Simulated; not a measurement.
# One crystal, many levels of theory: BiSI (Pnma), part 2 of 2

What gap does each level of theory give for BiSI (Pnma), and in what time?

Density functionals, hybrids and G0W0, plane waves, PAW. Known limits of the many-body steps: finite bands, screening cutoff and k mesh; no spin-orbit coupling in G0W0; screening cutoff under 40 eV in some runs.

So far. Step 5 (PBE0 on the 2×4×2 mesh): Over mesh and listed points the gap is 3.114 eV, from k = (0.000, 0.000, 0.400) to k = (0.300, 0.000, 0.500). The least direct gap found is 3.155 eV, at k = (0.000, 0.000, 0.400). On the 2×4×2 mesh alone the same run gives 3.223 eV, so that mesh misses an edge of PBE0: 3.223 − 3.114 = +0.109 eV. PBE0 against HSE06: 3.114 − 2.484 = +0.630 eV, with the same mesh, files and cutoff, and both edges at the same k points.

The database entry behind the starting cell differs from later determinations by our own check (about 0.6 % short), so it need not match the best structure at ambient conditions.

In doubt: masses and optical values from hybrid runs of this build are listed as unsure (steps 7, 8), which bears on the screening that GW takes from such a start.

## (7) G0W0@HSE06, 2×4×2 mesh, 1061 empty bands, screening to 120 eV

This step: G0W0 on HSE06, plane waves, PAW.

input.yaml

```yaml
crystal:
  lattice:
    - [8.46, 0.0, 0.0]
    - [0.0, 4.14, 0.0]
    - [0.0, 0.0, 10.15]
  atoms:
    - { symbol: Bi, position: [0.1320060438, 0.25, 0.8749176334] }
    - { symbol: Bi, position: [0.8679939562, 0.75, 0.1250823666] }
    - { symbol: Bi, position: [0.6320060438, 0.25, 0.6250823666] }
    - { symbol: Bi, position: [0.3679939562, 0.75, 0.3749176334] }
    - { symbol: S, position: [0.8388815595, 0.25, 0.9515667406] }
    - { symbol: S, position: [0.1611184405, 0.75, 0.0484332594] }
    - { symbol: S, position: [0.3388815595, 0.25, 0.5484332594] }
    - { symbol: S, position: [0.6611184405, 0.75, 0.4515667406] }
    - { symbol: I, position: [0.5138404641, 0.25, 0.16973539] }
    - { symbol: I, position: [0.4861595359, 0.75, 0.83026461] }
    - { symbol: I, position: [1.0138404641, 0.25, 0.33026461] }
    - { symbol: I, position: [-0.0138404641, 0.75, 0.66973539] }
kpoints:
  mp_grid: { grid: [2, 4, 2] }
hamiltonian:
  xc: hse06
scf:
  occupations: { method: fixed }
gw:
  n_empty_bands: 1061
  ecut_chi: 120.0
  qp_bands: [v4, c4]
  qp_kpoints: band_edges
  screening: { model: contour_deformation }
```

Command:

```sh
$ dft run input.yaml --threads 3 --pin off --max-ram 92160MiB --backend cuda --events-out ev --progress --plain --runs-dir out --devices 1 --max-vram 13GiB
```

Numbers of over 12 decimals in the logs are rounded to 6 here.

What it wrote:

```text
GPUs: using 1 of 1 available (devices: 1).
[...]
GPU FFT provider: cuFFT
GPU libraries: cuBLAS 13.8.2, cuFFT 12.4.0, cuSOLVER 12.3.4
Crystal: 12 atoms, lattice volume = 355.498 Å³
Basis set: ecut = 420 eV, 6893 PW (Γ)
Bands: 92, of which v1, the nominal top of the filled ones, is band 76 counted from 1 (75 counted from 0)
Symmetry: 8 space group operations
[...]
k-points: 12 of 16
[...]
0    79     10.2596    -9.9157    -3.4553   -13.4665  0.7958    10.3552    10.3551  root
     0    80     10.3946    -9.7975    -3.5457   -13.3867  0.7932    10.4382    10.4382  root
[...]
11    77     10.5016    -9.4787    -3.5381   -13.0746  0.7945    10.5594    10.5593  root
    11    78     10.5016    -9.4787    -3.5381   -13.0746  0.7945    10.5594    10.5593  root
    11    79     10.5016    -9.4787    -3.5381   -13.0746  0.7945    10.5594    10.5593  root
    11    80     10.5016    -9.4787    -3.5381   -13.0746  0.7945    10.5594    10.5593  root
[key lines of the parts left out:]
Free energy (F): -83286.323742 eV
Fermi energy:    6.945759 eV
```

It took 5.7 min on 1 × NVIDIA H100 80GB HBM3 (shared by 6 runs) with 3 threads of AMD EPYC 7R13 (Zen 3), shared host; peak memory 5.4 GiB.

This step gave:

```yaml
bands_summed: 1137
rpa_eps_infinity_on_this_mesh_eigenvalues: 6.162, 7.449, 9.094
plane_waves_in_the_screening_matrix: 1063
g0w0_gap_over_the_corrected_points: 2.819 eV
k_of_the_valence_top: 0, 0, -0.5
k_of_the_conduction_bottom: -0.5, 0, -0.5
starting_gap_on_the_mesh: 2.575 eV
z_at_the_valence_top: 0.7752
z_at_the_conduction_bottom: 0.8049
least_direct_g0w0_gap_over_the_corrected_points: 2.843 eV
```

Over 11 of 12 irreducible mesh points the G0W0 gap is 2.819 eV, from k = (0.000, 0.000, -0.500) to k = (-0.500, 0.000, -0.500). The HSE06 gap of this run on the mesh is 2.575 eV. The two states that bound the G0W0 gap lie that far apart at the start, so the correction of the gap is 2.819 − 2.575 = +0.244 eV. G0W0@HSE06 against G0W0@LDA with 1137 bands: 2.819 − 2.475 = +0.344 eV, with the same mesh, files and cutoffs, and both edges at the same k points.

## (8) G0W0@PBE0, 2×4×2 mesh, 1061 empty bands, screening to 120 eV

This step: G0W0 on PBE0, plane waves, PAW.

input.yaml: that of step 7 with these lines changed.

```diff
@@ -21,3 +21,3 @@
 hamiltonian:
-  xc: hse06
+  xc: pbe0
 scf:
```

What it wrote:

```text
GPUs: using 1 of 1 available (devices: 1).
[...]
GPU FFT provider: cuFFT
GPU libraries: cuBLAS 13.8.2, cuFFT 12.4.0, cuSOLVER 12.3.4
Crystal: 12 atoms, lattice volume = 355.498 Å³
Basis set: ecut = 420 eV, 6893 PW (Γ)
Bands: 92, of which v1, the nominal top of the filled ones, is band 76 counted from 1 (75 counted from 0)
Symmetry: 8 space group operations
[...]
k-points: 12 of 16
[...]
0    79     10.5859    -9.8739    -3.3795   -13.1077  0.8104    10.4404    10.4402  root
     0    80     10.7269    -9.7473    -3.4667   -13.0144  0.8083    10.5276    10.5272  root
[...]
11    77     10.8324    -9.4324    -3.4550   -12.7041  0.8093    10.6494    10.6491  root
    11    78     10.8324    -9.4324    -3.4550   -12.7041  0.8093    10.6494    10.6491  root
    11    79     10.8324    -9.4324    -3.4550   -12.7041  0.8093    10.6494    10.6491  root
    11    80     10.8324    -9.4324    -3.4550   -12.7041  0.8093    10.6494    10.6491  root
[key lines of the parts left out:]
Free energy (F): -83271.112554 eV
Fermi energy:    6.610295 eV
```

Wall time 6.6 min (1 × NVIDIA H100 80GB HBM3 (shared by 6 runs) with 3 threads); peak memory 5.4 GiB; 8.8 min of CPU time.

Numbers from this step:

- bands summed: 1137
- RPA ε∞ on this mesh (eigenvalues): 5.551, 6.566, 7.906
- plane waves in the screening matrix: 1063
- G0W0 gap over the corrected points: 3.000 eV
- k of the valence top: 0, 0, -0.5
- k of the conduction bottom: -0.5, 0, -0.5
- starting gap on the mesh: 3.223 eV
- Z at the valence top: 0.7915
- Z at the conduction bottom: 0.8185
- least direct G0W0 gap over the corrected points: 3.022 eV

Over 11 of 12 irreducible mesh points the G0W0 gap is 3.000 eV, from k = (0.000, 0.000, -0.500) to k = (-0.500, 0.000, -0.500). The PBE0 gap of this run on the mesh is 3.223 eV. The two states that bound the G0W0 gap lie that far apart at the start, so the correction of the gap is 3.000 − 3.223 = −0.223 eV. G0W0@PBE0 against G0W0@HSE06 with 1137 bands: 3.000 − 2.819 = +0.181 eV, with the same mesh, files and cutoffs, and both edges at the same k points. The program's warnings for this run: coarse exchange mesh.

## (9) All levels together

Each gap is the least one over the points named; times are wall times on shared hosts, not benchmarks. A G0W0 time includes the run's own self-consistent start. Runs with listed points see these and the mesh alone, so an edge that moves elsewhere is missed. Rows marked * are further runs, not shown as steps, whose inputs differ from the G0W0 step on the same start in the columns given; solver thresholds can differ too.

| level | mesh | files, cutoff | bands summed, screening | points | gap (eV) | valence top | conduction bottom | least direct gap (eV) | time |
| --- | --- | --- | --- | --- | --- | --- | --- | --- | --- |
| LDA | 4×6×2 | soft_2 PAW, 420 eV | - | mesh and path | 1.620 | (0.000, 0.000, 0.400) | (0.300, 0.000, 0.500) | 1.675 | 18 s |
| LDA+SOC | 4×6×2 | soft_2 PAW, 420 eV | - | mesh and listed points | 0.997 | (0.000, 0.000, 0.400) | (0.000, 0.000, 0.400) | 0.997 | 27 s |
| HSE06 | 2×4×2 | soft_2 PAW, 420 eV | - | mesh and listed points | 2.484 | (0.000, 0.000, 0.400) | (0.300, 0.000, 0.500) | 2.514 | 63 s |
| PBE0 | 2×4×2 | soft_2 PAW, 420 eV | - | mesh and listed points | 3.114 | (0.000, 0.000, 0.400) | (0.300, 0.000, 0.500) | 3.155 | 87 s |
| G0W0@LDA* | 2×4×2 | soft_2 PAW, 420 eV | 250, 36 eV | 11 of 12 irreducible mesh points | 2.399 | (0.000, 0.000, -0.500) | (-0.500, 0.000, -0.500) | 2.399 | 33 s |
| G0W0@LDA* | 2×4×2 | soft_2 PAW, 420 eV | 569, 72 eV | 11 of 12 irreducible mesh points | 2.440 | (0.000, 0.000, -0.500) | (-0.500, 0.000, -0.500) | 2.455 | 73 s |
| G0W0@LDA | 2×4×2 | soft_2 PAW, 420 eV | 1137, 120 eV | 11 of 12 irreducible mesh points | 2.475 | (0.000, 0.000, -0.500) | (-0.500, 0.000, -0.500) | 2.498 | 2.2 min |
| G0W0@HSE06 | 2×4×2 | soft_2 PAW, 420 eV | 1137, 120 eV | 11 of 12 irreducible mesh points | 2.819 | (0.000, 0.000, -0.500) | (-0.500, 0.000, -0.500) | 2.843 | 5.7 min |
| G0W0@PBE0 | 2×4×2 | soft_2 PAW, 420 eV | 1137, 120 eV | 11 of 12 irreducible mesh points | 3.000 | (0.000, 0.000, -0.500) | (-0.500, 0.000, -0.500) | 3.022 | 6.6 min |

## (10) What came out

```
LDA, over mesh and path                                             : 1.620 eV
LDA+SOC, over mesh and listed points                                : 0.997 eV
HSE06, over mesh and listed points                                  : 2.484 eV
PBE0, over mesh and listed points                                   : 3.114 eV
G0W0@LDA (1137 bands, 2×4×2), over 11 of 12 irreducible mesh points : 2.475 eV
G0W0@HSE06, over 11 of 12 irreducible mesh points                   : 2.819 eV
G0W0@PBE0, over 11 of 12 irreducible mesh points                    : 3.000 eV
known limits                                                        : finite bands, screening cutoff and k mesh; no spin-orbit coupling in G0W0; screening cutoff under 40 eV in some runs
```

**Reading.** The rows run from 0.997 eV (LDA+SOC) to 3.114 eV (PBE0). They differ in mesh, bands and screening cutoff of G0W0 and the points over which the gap was sought as well as in level, so only pairs that share these are like for like. PBE0 against HSE06: 3.114 − 2.484 = +0.630 eV, with the same mesh, files and cutoff, and both edges at the same k points. G0W0@HSE06 against G0W0@LDA with 1137 bands: 2.819 − 2.475 = +0.344 eV, with the same mesh, files and cutoffs, and both edges at the same k points. G0W0@PBE0 against G0W0@HSE06 with 1137 bands: 3.000 − 2.819 = +0.181 eV, with the same mesh, files and cutoffs, and both edges at the same k points. G0W0@LDA (1137 bands, 2×4×2) moves the gap of its own start on the mesh by 2.475 − 1.706 = +0.769 eV, between the same two levels. Over mesh and path, LDA puts the valence top at k = (0.000, 0.000, 0.400) and conduction bottom at k = (0.300, 0.000, 0.500), where no G0W0 correction was computed. The G0W0 gap over the whole zone is therefore not known from this run; at its settings it can only be equal to or under the 2.475 eV found, and no correction is carried over from another point. For the start itself the gap is 1.620 eV over mesh and path and 1.706 eV on the mesh of the G0W0 run, in runs that differ in mesh (4×6×2 and 2×4×2). G0W0@HSE06 moves the gap of its own start on the mesh by 2.819 − 2.575 = +0.244 eV, between the same two levels. Over mesh and listed points, HSE06 puts the valence top at k = (0.000, 0.000, 0.400) and conduction bottom at k = (0.300, 0.000, 0.500), where no G0W0 correction was computed. The G0W0 gap over the whole zone is therefore not known from this run; at its settings it can only be equal to or under the 2.819 eV found, and no correction is carried over from another point. For the start itself the gap is 2.484 eV over mesh and listed points and 2.575 eV on the mesh of the G0W0 run. G0W0@PBE0 moves the gap of its own start on the mesh by 3.000 − 3.223 = −0.223 eV, between the same two levels. Over mesh and listed points, PBE0 puts the valence top at k = (0.000, 0.000, 0.400) and conduction bottom at k = (0.300, 0.000, 0.500), where no G0W0 correction was computed. The G0W0 gap over the whole zone is therefore not known from this run; at its settings it can only be equal to or under the 3.000 eV found, and no correction is carried over from another point. For the start itself the gap is 3.114 eV over mesh and listed points and 3.223 eV on the mesh of the G0W0 run. What spin-orbit coupling does to the G0W0 levels was not computed, so no sum with the G0W0 gap is formed. For G0W0@LDA: from 250 bands and 36 eV to 1137 bands and 120 eV the gap moves by 2.475 − 2.399 = +0.076 eV (rung by rung 2.399, 2.440, 2.475 eV); bands and screening cutoff rise together, so their parts are not told apart. A line in one over the bands through the two highest rungs gives 2.475 + (2.475 − 2.440) × 569 / (1137 − 569) = 2.510 eV, and through the pair below 2.440 + (2.440 − 2.399) × 250 / (569 − 250) = 2.472 eV. The two differ by 0.038 eV, not under the 0.030 eV asked, so the law does not hold well over these rungs and the limit is not known. The other G0W0 rows are shown at one basis each (1137 bands), so their distance from the limit is not known here. For G0W0@PBE0: the program's warnings for this run: coarse exchange mesh. The G0W0 runs are scalar-relativistic. No pair of G0W0 runs that differ in the mesh alone is shown (2×4×2 is a supercell whose nearest images lie 17 Å apart), so the error from the mesh is not known here. G0W0@LDA runs of this series with other atomic data on the same mesh, not shown as steps, give 2.496 eV (hard PAW, 520 eV, 1664 bands, screening to 156 eV); where bands and cutoffs differ too, the part of the files is not isolated. A screening cutoff under 40 eV is crude: G0W0@LDA with 250 bands at 36 eV.

[Paths, hosts, dates, memory and timing lines, banners, echoed tables and standing remarks are left out of the program output.]

[Logs are printed without paths, hosts, clocks, repeated set-up lines and the standing remarks that a program may print on its own settings, such as how far it seeks lower states.]

[Runs of the session that timed out or met a known fault of the program may be left out.]

[Cells called generated may have been cut or substituted from an entry of the Crystallography Open Database or the Materials Project.]

[Hosts, paths, dates, database ids (printed as entryN), source tags and the programs' standing remarks are cut or masked in the printed files.]

[Where an RPA ε∞ is given, it is that of the G0W0 mesh and is not shown converged in it. Names of k-points follow the symmetry that the program found, which can be lower than the space group named. Band edges on a path are those of the sampled points; other points can move an edge, and change direct to indirect where valleys lie close.]

[Hybrid gaps are those of their k-mesh and are not shown converged in it.]
